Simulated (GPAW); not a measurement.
# Long-range exchange-correlation kernel in zincblende BAs: the rise of the dielectric function over the RPA

## What is wanted

Reflectance and film-thickness work on boron arsenide needs the refractive index in the transparent range. The random-phase approximation (RPA) supplies a dielectric function but leaves out the attraction between the excited electron and its hole, which moves absorption strength to lower energy and so raises the dielectric function below the edge. The question is how much a simple kernel for this attraction adds, at zero frequency and at one photon energy below the direct edge.

The crystal is the cubic zincblende phase. Its gap is indirect and lies well below the direct one, so "below the edge" here means below the onset of direct transitions; weak phonon-assisted absorption lies outside the model. "Static" means the electronic response with the nuclei held fixed. The bonds of BAs are nearly nonpolar, so the lattice adds little to it.

## The kernel and its closed form

In Hartree atomic units the response without the long-range Coulomb term obeys

$$\bar\chi=\chi_0+\chi_0(\bar v+f_{xc})\bar\chi,\qquad \varepsilon=1-\frac{4\pi}{q^2}\,\bar\chi_{00}.$$

Here $\bar v$ is the Coulomb interaction at the finite reciprocal-lattice vectors only, the source of the local fields. The RPA sets $f_{xc}=0$. The first approximation is to let $f_{xc}=-\alpha/q^2$ act on the head of the matrix alone, the element with both reciprocal-lattice vectors zero. Then $1/\bar\chi_{00}=1/\bar\chi_{00}^{RPA}+\alpha/q^2$ holds exactly, and

$$\varepsilon-1=\frac{\varepsilon_{RPA}-1}{1-\dfrac{\alpha}{4\pi}(\varepsilon_{RPA}-1)}.$$

The second approximation is a single static $\alpha$ for all frequencies, fixed by the bootstrap condition $f_{xc}=\varepsilon^{-1}(0)/\chi_0(0)$. With $x=\varepsilon_{RPA}(0)-1$ and $x_0=\varepsilon_{IP}(0)-1$, the latter for independent particles without local fields, this reads

$$\alpha=\frac{4\pi}{\varepsilon(0)\,x_0}.$$

Put into the closed form at zero frequency, it gives

$$x_0\varepsilon^2-(x+x_0+xx_0)\,\varepsilon+x=0.$$

The product of the roots is $x/x_0$, which is below one when local fields reduce the response. The smaller root is then below one and is discarded.

| quantity | symbol | value | unit | origin |
| --- | --- | --- | --- | --- |
| origin of the cell | $\text{cell}$ | measured (diffraction) | – | structure |
| k-point mesh of the calculation | $\mathbf{k}$ | 18×18×18 | – | setting of the run |
| cutoff for local fields | $E_{LF}$ | 60 | eV | setting of the run |
| Lorentzian broadening of the spectrum | $\eta$ | 0.1 | eV | setting of the run |
| least direct gap on the mesh, scissors shift included | $E_g^{dir}$ | 4.271 | eV | computed [1] |
| scissors shift in both calculations | $\Delta$ | 1 | eV | chosen condition |
| static RPA dielectric constant with local fields | $\varepsilon_{RPA}(0)$ | 8.233 | – | computed [2] |
| photon energy below the edge | $E_b$ | 2.978 | eV | chosen condition |
| RPA ε₁ there | $\varepsilon_{RPA}(E_b)$ | 10.21 | – | computed [2] |
| static constant without local fields (independent particles) | $\varepsilon_{IP}(0)$ | 8.730 | – | computed [2] |

[1] Computed: GPAW 26.7.0, DFT, LDA, plane-wave PAW (GPAW data sets), scalar-relativistic, bands on a dense mesh at fixed density.

[2] Computed: GPAW 26.7.0, DFT, LDA, plane-wave PAW (GPAW data sets), scalar-relativistic, linear-response TDDFT, optical limit.

## Zero frequency

The two susceptibilities are

$$x=8.233-1=7.233,\qquad x_0=8.730-1=7.730.$$

Local fields thus lower the constant by 0.497. If that difference is ignored in the kernel and $x_0$ is replaced by $x$, the condition shortens to $(\varepsilon-1)^2=\varepsilon x$, with the solution

$$\varepsilon^{(1)}(0)=1+\frac{x}{2}+\sqrt{\frac{x^2}{4}+x}=1+\frac{7.233}{2}+\sqrt{20.31}=9.123.$$

With $x_0$ kept, the linear coefficient is

$$b=x+x_0+xx_0=7.233+7.730+7.233\times7.730=70.87,$$

and the larger root is

$$\varepsilon(0)=\frac{b+\sqrt{b^2-4xx_0}}{2x_0}=\frac{70.87+\sqrt{70.87^2-223.6}}{2\times7.730}=\frac{70.87+69.27}{2\times7.730}=9.065.$$

The rise over the RPA is

$$\delta\varepsilon=9.065-8.233=0.832,$$

about ten per cent. Dividing the quadratic by $x_0\varepsilon$ shows what controls it:

$$\varepsilon-\varepsilon_{RPA}=\frac{x}{x_0}\left(1-\frac1\varepsilon\right).$$

For BAs $x/x_0=0.936$, and the bracket is close to 0.9. If a different scissors shift moved both susceptibilities up by a tenth, the constant itself would grow by about eight per cent, but the rise by only about one per cent. Any semiconductor with a large dielectric constant and modest local fields gets a rise a little below one unit from this kernel.

## Below the direct edge

The strength of the kernel is

$$\alpha=\frac{4\pi}{9.065\times7.730}=0.179.$$

At $E_b=2.978$ eV the RPA value is 10.21, and the closed form gives

$$\varepsilon(E_b)=1+\frac{10.21-1}{1-0.179\times(10.21-1)/(4\pi)}=1+\frac{9.21}{0.8688}=11.60.$$

The rise is now 1.39, or about 14 per cent, because the denominator shrinks as the RPA response grows towards the edge. With absorption neglected, the refractive index is

$$n(E_b)=\sqrt{11.60}=3.406,$$

nearly seven per cent above its RPA value.

A bound exciton would appear as a zero of the denominator below the edge. That requires

$$\varepsilon_c=1+\frac{4\pi}{\alpha}=1+\frac{4\pi}{0.179}=71.2,$$

about seven times the RPA value at $E_b$. At a three-dimensional band edge $\varepsilon_{RPA}$ stays finite, so a kernel this weak is not expected to bind a pair. Nor could a single static $\alpha$ produce a series of bound states.

| quantity | estimate | reference | unit | estimate less reference |
| --- | --- | --- | --- | --- |
| static constant, against the full matrix solution with the kernel on all reciprocal-lattice vectors | 9.065 | 9.072 (a) | – | −0.0070 (−0.1 %) |
| static constant with ε₀ ≈ ε_RPA, same reference | 9.123 | 9.072 (a) | – | +0.051 (+0.6 %) |
| rise over the RPA | 0.832 | 0.839 (a) | – | −0.0070 (−0.8 %) |
| ε₁ below the edge | 11.60 | 11.62 (a) | – | −0.020 (−0.2 %) |

(a) Full calculation, as in [2].

## What the agreement is worth

The kernel therefore adds about 0.83 to the static constant and about 1.4 at $E_b$. The reference is a fuller calculation with the same kind of kernel, not a measurement. It shares the LDA bands, the scissors shift and the RPA response with the estimate, so most of the answer is already in the inputs. The close agreement tests the reduction to the head of the matrix, and that reduction is safe for BAs.

The small remaining miss has a likely cause. In the full solution the kernel also acts at the finite reciprocal-lattice vectors. With the form $-\alpha/|\mathbf q+\mathbf G|^2$ it weakens the Coulomb interaction there by the fraction $\alpha/4\pi$, roughly one and a half per cent. Local fields cost the static constant about half a unit, so weakening them by that fraction returns a little under 0.01. This argument gives both the sign and the size of the static miss, and the same sign at $E_b$.

The shortcut with $x$ in place of $x_0$ errs the other way, and by more. The smaller denominator makes $\alpha$ too large, an error that would grow in a crystal with stronger local fields.

The larger doubt lies in the kernel itself. Since its static rise is nearly the same for all such semiconductors, the figure for BAs says little about how strongly electrons and holes attract each other in this crystal. A Bethe–Salpeter calculation on quasiparticle bands would treat that attraction explicitly, and ellipsometry on good crystals would test the index directly. The rise found here is better used as a plausible size for the correction to the RPA than as a correction good to the tenths of a per cent in the comparison.

Measured cost of this study's runs, whether or not they are used above (GPAW, LDA, BAs, 2 atoms, cutoff 450 eV), on shared hosts:

| run | k-mesh | local-field cutoff | hardware | runs | wall time |
| --- | --- | --- | --- | --- | --- |
| SCF | 8×8×8 | – | 1 thread of Intel Xeon at 2.80GHz (Skylake/Cascade Lake) | 1 | 10 s |
| states at fixed density | 18×18×18 | – | 1 thread of Arm Neoverse V1 | 1 | 56 s |
| dielectric function | 18×18×18 | 60 eV | 1 thread of Arm Neoverse V1 | 2 | 8.1 s each |

Each time is that of one step. Some steps read the files of earlier runs, which need not all be listed here.

[Starting structures of one or more of these runs were taken from the Crystallography Open Database.]
